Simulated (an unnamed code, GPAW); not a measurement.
## Accuracy in the optics of TiTe2

Settings are changed, step by step, from a base run on TiTe2. The cell is first relaxed with the unnamed code.

Program: GPAW 26.7.0. Level of theory: DFT, revPBE, plane-wave PAW (GPAW data sets), scalar-relativistic, RPA, optical limit. Results are calculated unless marked as measured.

### 1. The starting structure

The cell holds 3 atoms: 2 Te and 1 Ti. Cell: a = 3.777 Å, b = 3.777 Å, c = 30.631 Å, α = 90.0°, β = 90.0°, γ = 60.0°. It derives from TiTe2. One layer cut from layered TiTe2. Vacuum lies along c. The height across the vacuum is the one that the program set for its solve, not the one typed.

### 2. Relaxation

The structure was built or cut out here, so it is relaxed before any spectrum is computed.

This step: DFT, revPBE, plane-wave PAW, default files, scalar-relativistic, relaxation (unnamed code).

Input file input.yaml:

```yaml
crystal:
  lattice:
    - [3.777, 0.0, 0.0]
    - [1.8885, 3.27097795, 0.0]
    - [0.0, 0.0, 19.4153488]
  atoms:
    - { symbol: Te, position: [0.0, 0.0, 0.58795487] }
    - { symbol: Te, position: [0.66666667, 0.66666667, 0.41204513] }
    - { symbol: Ti, position: [0.33333333, 0.33333333, 0.5] }
  periodic: [true, true, false]
kpoints:
  mp_grid: { grid: [7, 7, 1] }
scf:
  occupations: { method: fermi_dirac, width: 0.05 }
hamiltonian:
  xc: revpbe
output:
  forces: true
  stress: true
relax:
  f_tol: 0.02
  max_steps: 50
  cell: {}
```

On the command line:

```console
dft run input.yaml --threads 1 --pin off --max-ram 4096MiB --backend cpu --events-out ev --progress --plain --runs-dir out
```

Numbers of over 12 decimals in the logs are rounded to 6 here.

What it wrote:

```text
[...]
F+E_penalty+E_count = -16477.48800449 eV   max|allowed force component| = 2.426e-4 eV/Å   (the final SCF, on the basis selected at the relaxed cell)
  cell:  # Å, volume = 384.1848 Å³
    - [3.805628, 0, 0]
    - [1.902814, 3.295770, 0]
    - [0, 0, 30.630698]
  atoms:
    - { symbol: Te, position: [0, 0, 0.373555] }
    - { symbol: Te, position: [0.666667, 0.666667, 0.260298] }
    - { symbol: Ti, position: [0.333333, 0.333333, 0.316926] }
[key lines of the parts left out:]
SCF converged after 7 iterations
Free energy (F): -16477.488004 eV
Fermi energy:    -4.852105 eV
P = ½ c Tr σ = 0.0088 N/m
```

Wall time 34 s (1 thread of Arm Neoverse V2, shared host); peak memory 0.54 GiB.

With the open boundary the program solves in a cell lengthened to 30.6 Å along the normal; volumes below are of that cell.

Step by step:

| step | energy less that of the first step (eV) | largest force component (eV/Å) | volume (Å³) |
| --- | --- | --- | --- |
| 1 | 0.0000 | 0.3286 | 378.43 |
| 2 | 0.0100 | 0.4253 | 381.12 |
| 3 | -0.0150 | 0.0188 | 382.16 |
| 4 | -0.0153 | 0.0058 | 383.23 |
| 5 | -0.0153 | 0.0002 | 384.18 |
| 6* | -0.0155 | 0.0002 | 384.18 |

Relaxation steps marked * repeat the geometry before them on a plane-wave basis chosen anew for their cell, so energy and pressure can jump there. Relaxation step 2 was tried and not accepted.

Forces are held to the 12 operations that the run works with; a distortion that breaks them can't arise in this run.

| cell as run | before | after | change |
| --- | --- | --- | --- |
| a (Å) | 3.777 | 3.806 | +0.8 % |
| b (Å) | 3.777 | 3.806 | +0.8 % |

The atoms that moved most (Å, along periodic axes as changes of fractional coordinates times the final cell, across vacuum about the mean position):

| atom | dx | dy | dz | length |
| --- | --- | --- | --- | --- |
| Te2 | 0.000 | 0.000 | -0.027 | 0.027 |
| Te1 | 0.000 | 0.000 | 0.027 | 0.027 |

The relaxed structure:

```
Te Ti
1.0
     3.80563    0.00000    0.00000
     1.90281    3.29577    0.00000
     0.00000    0.00000   30.63070
Te Ti
2 1
Direct
  0.00000 0.00000 0.37355
  0.66667 0.66667 0.26030
  0.33333 0.33333 0.31693
```

The relaxation ends with a largest force component of 2.4e-4 eV/Å.

### 3. Ground state

The self-consistent density comes first; it also tells whether there is a gap, which decides the occupations and the need for a Drude term.

This step: DFT, revPBE, plane-wave PAW (GPAW data sets), scalar-relativistic, ground state (GPAW 26.7.0).

The cell differs from the one that the last finished run ended in (c 30.631 → 19.415 Å).

Input file gs.py:

```python
from ase import Atoms
from ase.dft.bandgap import bandgap
from gpaw import GPAW, PW, FermiDirac

atoms = Atoms(['Te', 'Te', 'Ti'],
              cell=[[3.80562776, 0.00000000, 0.00000000],
                    [1.90281388, 3.29577032, 0.00000000],
                    [0.00000000, 0.00000000, 19.41534880]],
              scaled_positions=[[1.00000000, 0.00000000, 0.58933983],
                                [0.66666667, 0.66666667, 0.41066017],
                                [0.33333333, 0.33333333, 0.50000000]],
              pbc=[True, True, False])
atoms.calc = GPAW(mode=PW(450), xc='revPBE', kpts={'size': (7, 7, 1), 'gamma': True},
                  occupations=FermiDirac(0.05), maxiter=150, txt='gs.txt')
print('energy (eV)', atoms.get_potential_energy())
print('Fermi level (eV)', atoms.calc.get_fermi_level())
print('valence electrons', atoms.calc.get_number_of_electrons())
print('gap (eV)', bandgap(atoms.calc, output=None)[0])
print('direct gap (eV)', bandgap(atoms.calc, direct=True, output=None)[0])
atoms.calc.write('gs.gpw')
```

On the command line:

```console
OMP_NUM_THREADS=1 python gs.py
```

What it wrote:

```text
__  _  _
 | _ |_)|_||  |
 |__||  | ||/\| - 26.7.0

Versions:
  Python: 3.12.14
  ASE:    3.29.0
  Numpy:  2.5.5
  Scipy:  1.18.1
  Libxc:  7.0.0

Input parameters:
  mode=PW(ecut=450.000000),
  kpts=MonkhorstPack(size=(7, 7, 1), gamma=True),
  maxiter=150,
  occupations=Occupations(name='fermi-dirac', width=0.05, fixmagmom=False),
  xc=XC(name='revPBE')

Diagonalizing LCAO Hamiltonian
Converting LCAO to pw mode

[...]
|          0 |       -58.738 |     2.000 |
|        ... |               |           |
|          2 |       -34.931 |     2.000 |
|          3 |       -34.898 |     2.000 |
[...]
|         17 |         3.045 |     0.000 |
|         18 |         3.469 |     0.000 |

No gap
No difference between direct/indirect transitions
vacuum-level: 3.782  # V

--- standard output ---
energy (eV) -14.261409
Fermi level (eV) -1.080410
valence electrons 24.0
gap (eV) 0.0
direct gap (eV) 0.0
[key lines of the parts left out:]
Converged in 15 steps
Free energy:     -14.269796
dipole moment: (-23.601524, -13.626345, -0.000549)  # |e|*Ang
```

Numbers from this step:

| Property | Result |
| --- | --- |
| energy | -14.26 eV |
| Fermi energy | -1.080 eV |
| electrons | 24 |

There are states at the Fermi level within the smearing, so the occupations stay smeared and the carriers get a Drude term.

### 4. Bands for the response

At the fixed density, many empty bands are solved on the mesh of the response, since the spectrum sums over them.

This step: DFT, revPBE, plane-wave PAW (GPAW data sets), scalar-relativistic, bands at fixed density (GPAW 26.7.0).

Input file nscf.py:

```python
from ase.dft.bandgap import bandgap
from gpaw import GPAW, FermiDirac

calc = GPAW('gs.gpw').fixed_density(kpts={'size': (20, 20, 1), 'gamma': True}, nbands=57, convergence={'bands': 51},
                                    occupations=FermiDirac(0.05), txt='nscf.txt')
print('gap (eV)', bandgap(calc, output=None)[0])
print('direct gap (eV)', bandgap(calc, direct=True, output=None)[0])
print('top band over the Fermi level (eV)', min(calc.get_eigenvalues(kpt=k)[50] for k in range(len(calc.get_ibz_k_points()))) - calc.get_fermi_level())
calc.write('full.gpw', mode='all')
```

On the command line:

```console
OMP_NUM_THREADS=1 python nscf.py
```

What it wrote:

```text
Diagonalizing LCAO Hamiltonian
Converting LCAO to pw mode
convergence criteria:
- Maximum integral of absolute [eigenst]ate change: 4e-08 eV^2 / valence electron
maximum number of iterations: 150

SCF iterations
|iter     |      energy | eigst |  dens |
|iter:   1||             | +3.50 |       |
|iter:   2||             | +2.10 |       |
|iter:   3||             | +1.19 |       |
[...]
|iter:  13||             | -6.51 |       |
|iter:  14||             | -7.01 |       |
|iter:  15||             | -7.42c|       |
SCF steps: 15
  __  _  _
 | _ |_)|_||  |
 |__||  | ||/\| - 26.7.0

Versions:
  Python: 3.12.14
  ASE:    3.29.0
  Numpy:  2.5.5
  Scipy:  1.18.1
  Libxc:  7.0.0

Input parameters:
  mode=PW(ecut=450.000000),
  convergence={'bands': 51},
  gpts=array([20, 20, 96]),
  kpts=MonkhorstPack(size=(20, 20, 1), gamma=True),
  maxiter=150,
  nbands=57,
  occupations=Occupations(name='fermi-dirac', width=0.05, fixmagmom=False),
  parallel={},
  xc=XC(name='revPBE')

--- standard output ---
gap (eV) 0.0
direct gap (eV) 0.0
top band over the Fermi level (eV) 16.437842
```

### 5. Dielectric function, RPA

Local fields let the induced charge screen the field inside the cell, which as a rule lowers ε, most along directions where the density is uneven.

This step: DFT, revPBE, plane-wave PAW (GPAW data sets), scalar-relativistic, RPA, optical limit (GPAW 26.7.0).

Input file df.py:

```python
from gpaw.response.df import DielectricFunction

df = DielectricFunction('full.gpw', frequencies={'type': 'nonlinear', 'domega0': 0.03, 'omega2': 8},
                        ecut=50,
                        eta=0.2,
                        nbands=51,
                        truncation='2D',
                        rate=0.03,
                        txt='df.txt')
for direction in ['x', 'z']:
    df.get_polarizability(xc='RPA', direction=direction, filename=f'df_{direction}.csv')
```

On the command line:

```console
OMP_NUM_THREADS=1 python df.py
```

What it wrote:

```text
Using integrator: PointIntegrator
NonLinearFrequencyDescriptor(from 0.000 to 76.487 eV, 515 points)
Nonperiodic BCs:  [False False  True]
Using integrator: PointIntegrator
NonLinearFrequencyDescriptor(from 0.000 to 76.487 eV, 515 points)
Nonperiodic BCs:  [False False  True]
Using integrator: PointIntegrator

Calculating chi0 body with:
    Ground state adapter containing:
    Number of spins: 1
    Number of kpoints: 400
    Number of irreducible kpoints: 111
    Number of completely occupied states: 10
    Number of partially occupied states: 13

[...]
Integral kind: spectral function wings

Calculating drude chi0 with:
    Number of frequency points:515
    Plasma frequency decay rate: 0.03 eV

    Ground state adapter containing:
    Number of spins: 1
    Number of kpoints: 400
    Number of irreducible kpoints: 111
    Number of completely occupied states: 10
    Number of partially occupied states: 13

Symmetries of q_c:
    Direct symmetries (Uq -> q): 2
    Indirect symmetries (TUq -> q): 2
In total 4 allowed symmetries.

111 groups of equivalent kpoints. 72.250000% reduction.

Integral kind: intraband
Plasma frequency:
[[1.66+0.j 0.  +0.j 0.  +0.j]
 [0.  +0.j 1.66-0.j 0.  +0.j]
 [0.  +0.j 0.  +0.j 0.  -0.j]]
```

Read-outs, printed or worked out from the files:

| Quantity | Value |
| --- | --- |
| strongest absorbance peak | 7.805 eV |
| peak absorbance | 12.09 % |

Absorbance of the free sheet, E ∥ x against photon energy; read off at these points:

photon energy (eV), absorbance of the free sheet, E ∥ x (%) and a bar from the least value:
```
     0.50        5.2 ###
     0.72        8.6 #################
     1.00        7.4 ############
     1.50        4.7 #
     2.00        5.8 ######
     2.50        6.7 #########
     3.00       10.5 ########################
     3.14       11.1 ##########################
     3.50        9.8 #####################
     3.89       11.0 ##########################
     4.00       10.9 #########################
     4.50        8.6 #################
     5.00        6.0 ######
     5.50        5.7 #####
     6.00        5.6 #####
     6.50        8.9 ##################
     7.00        9.5 ####################
     7.50       11.2 ##########################
     7.79       12.1 ##############################
     8.00       11.3 ###########################
     8.50       10.5 ########################
     9.00        8.2 ###############
     9.50        7.8 ##############
    10.00        6.5 ########
    10.50        6.9 ##########
    11.00        5.5 ####
    11.50        5.7 #####
    12.00        5.4 ####
    12.50        5.0 ##
    13.00        4.6 #
    13.50        4.4 
    14.00        4.4 
    14.50        4.4
```

### 6. Fewer bands

Transitions reach only as high as the empty bands summed, and the bands left out also lower the static response.

df.py: that of step 5 with these lines changed.

```diff
@@ -5,3 +5,3 @@
                         eta=0.2,
-                        nbands=51,
+                        nbands=25,
                         truncation='2D',
@@ -9,3 +9,3 @@
                         txt='df.txt')
-for direction in ['x', 'z']:
+for direction in ['x']:
     df.get_polarizability(xc='RPA', direction=direction, filename=f'df_{direction}.csv')
```

On the command line:

```console
OMP_NUM_THREADS=1 python df.py
```

What it wrote:

```text
Using integrator: PointIntegrator
NonLinearFrequencyDescriptor(from 0.000 to 67.159 eV, 501 points)
Nonperiodic BCs:  [False False  True]
Using integrator: PointIntegrator
NonLinearFrequencyDescriptor(from 0.000 to 67.159 eV, 501 points)
Nonperiodic BCs:  [False False  True]
Using integrator: PointIntegrator

Calculating chi0 body with:
    Ground state adapter containing:
    Number of spins: 1
    Number of kpoints: 400
    Number of irreducible kpoints: 111
    Number of completely occupied states: 10
    Number of partially occupied states: 13

[...]
Integral kind: spectral function wings

Calculating drude chi0 with:
    Number of frequency points:501
    Plasma frequency decay rate: 0.03 eV

    Ground state adapter containing:
    Number of spins: 1
    Number of kpoints: 400
    Number of irreducible kpoints: 111
    Number of completely occupied states: 10
    Number of partially occupied states: 13

Symmetries of q_c:
    Direct symmetries (Uq -> q): 2
    Indirect symmetries (TUq -> q): 2
In total 4 allowed symmetries.

111 groups of equivalent kpoints. 72.250000% reduction.

Integral kind: intraband
Plasma frequency:
[[1.66+0.j 0.  +0.j 0.  +0.j]
 [0.  +0.j 1.66-0.j 0.  +0.j]
 [0.  +0.j 0.  +0.j 0.  -0.j]]
```

This step gave:

```
strongest absorbance peak : 3.887 eV
peak absorbance           : 11.08 %
```

The runs together. Table of absorbance of the free sheet by photon energy; read off at these points:

| photon energy (eV) | base run (%) | fewer bands (%) |
| --- | --- | --- |
| 0.50 | 5.18 | 5.17 |
| 0.72 | 8.63 | 8.64 |
| 1.00 | 7.38 | 7.42 |
| 1.50 | 4.66 | 4.67 |
| 2.00 | 5.85 | 5.85 |
| 2.50 | 6.72 | 6.70 |
| 3.00 | 10.5 | 10.5 |
| 3.14 | 11.1 | 11.0 |
| 3.50 | 9.83 | 9.81 |
| 3.89 | 11.0 | 11.1 |
| 4.00 | 10.9 | 10.9 |
| 4.50 | 8.65 | 8.71 |
| 5.00 | 6.01 | 6.04 |
| 5.50 | 5.72 | - |
| 6.00 | 5.64 | - |
| 6.50 | 8.90 | - |
| 7.00 | 9.53 | - |
| 7.50 | 11.2 | - |
| 7.79 | 12.1 | - |
| 8.00 | 11.3 | - |
| 8.50 | 10.5 | - |
| 9.00 | 8.21 | - |
| 9.50 | 7.85 | - |
| 10.00 | 6.54 | - |
| 10.50 | 6.89 | - |
| 11.00 | 5.45 | - |
| 11.50 | 5.70 | - |
| 12.00 | 5.42 | - |
| 12.50 | 5.00 | - |
| 13.00 | 4.62 | - |
| 13.50 | 4.37 | - |
| 14.00 | 4.35 | - |
| 14.50 | 4.40 | - |

Against step 5 (now bands 25), the peak absorbance goes from 12.1 % to 11.1 %.

### 7. Local-field cutoff, 20 eV

The size of the dielectric matrix is changed.

Input file df.py:

```python
from gpaw.response.df import DielectricFunction

df = DielectricFunction('full.gpw', frequencies={'type': 'nonlinear', 'domega0': 0.03, 'omega2': 8},
                        ecut=20,
                        eta=0.2,
                        nbands=51,
                        truncation='2D',
                        rate=0.03,
                        txt='df.txt')
for direction in ['z']:
    df.get_polarizability(xc='RPA', direction=direction, filename=f'df_{direction}.csv')
```

On the command line:

```console
OMP_NUM_THREADS=1 python df.py
```

What it wrote:

```text
Using integrator: PointIntegrator
NonLinearFrequencyDescriptor(from 0.000 to 76.487 eV, 515 points)
Nonperiodic BCs:  [False False  True]
Using integrator: PointIntegrator
NonLinearFrequencyDescriptor(from 0.000 to 76.487 eV, 515 points)
Nonperiodic BCs:  [False False  True]
Using integrator: PointIntegrator

Calculating chi0 body with:
    Ground state adapter containing:
    Number of spins: 1
    Number of kpoints: 400
    Number of irreducible kpoints: 111
    Number of completely occupied states: 10
    Number of partially occupied states: 13

[...]
Integral kind: spectral function wings

Calculating drude chi0 with:
    Number of frequency points:515
    Plasma frequency decay rate: 0.03 eV

    Ground state adapter containing:
    Number of spins: 1
    Number of kpoints: 400
    Number of irreducible kpoints: 111
    Number of completely occupied states: 10
    Number of partially occupied states: 13

Symmetries of q_c:
    Direct symmetries (Uq -> q): 2
    Indirect symmetries (TUq -> q): 2
In total 4 allowed symmetries.

111 groups of equivalent kpoints. 72.250000% reduction.

Integral kind: intraband
Plasma frequency:
[[1.66+0.j 0.  +0.j 0.  +0.j]
 [0.  +0.j 1.66-0.j 0.  +0.j]
 [0.  +0.j 0.  +0.j 0.  -0.j]]
```

The local-field cutoff is low, so local fields may not be converged.

The runs together. The Im polarisability per area by photon energy; read off at these points:

| photon energy (eV) | base run (Å) | local-field cutoff, 20 eV (Å) |
| --- | --- | --- |
| 0.5 | 8.2e-4 | 8.3e-4 |
| 1.0 | 0.00178 | 0.00182 |
| 1.5 | 0.00375 | 0.00400 |
| 2.0 | 0.00807 | 0.00847 |
| 2.5 | 0.00802 | 0.00819 |
| 3.0 | 0.00854 | 0.00867 |
| 3.5 | 0.0109 | 0.0110 |
| 4.0 | 0.0126 | 0.0126 |
| 4.5 | 0.0172 | 0.0173 |
| 5.0 | 0.0320 | 0.0322 |
| 5.5 | 0.0688 | 0.0693 |
| 6.0 | 0.0746 | 0.0750 |
| 6.5 | 0.0822 | 0.0826 |
| 7.0 | 0.0858 | 0.0853 |
| 7.5 | 0.0801 | 0.0797 |
| 8.0 | 0.0978 | 0.0978 |
| 8.5 | 0.122 | 0.125 |
| 9.0 | 0.137 | 0.138 |
| 9.5 | 0.175 | 0.178 |
| 10.0 | 0.177 | 0.175 |
| 10.5 | 0.184 | 0.183 |
| 11.0 | 0.199 | 0.193 |
| 11.5 | 0.208 | 0.199 |
| 12.0 | 0.219 | 0.212 |
| 12.5 | 0.251 | 0.245 |
| 13.0 | 0.272 | 0.266 |
| 13.5 | 0.323 | 0.311 |
| 14.0 | 0.355 | 0.340 |
| 14.5 | 0.415 | 0.402 |

(Part 1 of 2 ends here.)

[Machine, clock and banner lines and Python warnings are left out of the logs.]

[Logs are printed without paths, hosts, clocks, repeated set-up lines and the standing remarks that a program may print on its own settings, such as how far it seeks lower states.]

[Hosts, paths, dates, database ids (printed as entryN), source tags and the programs' standing remarks are cut or masked in the printed files.]
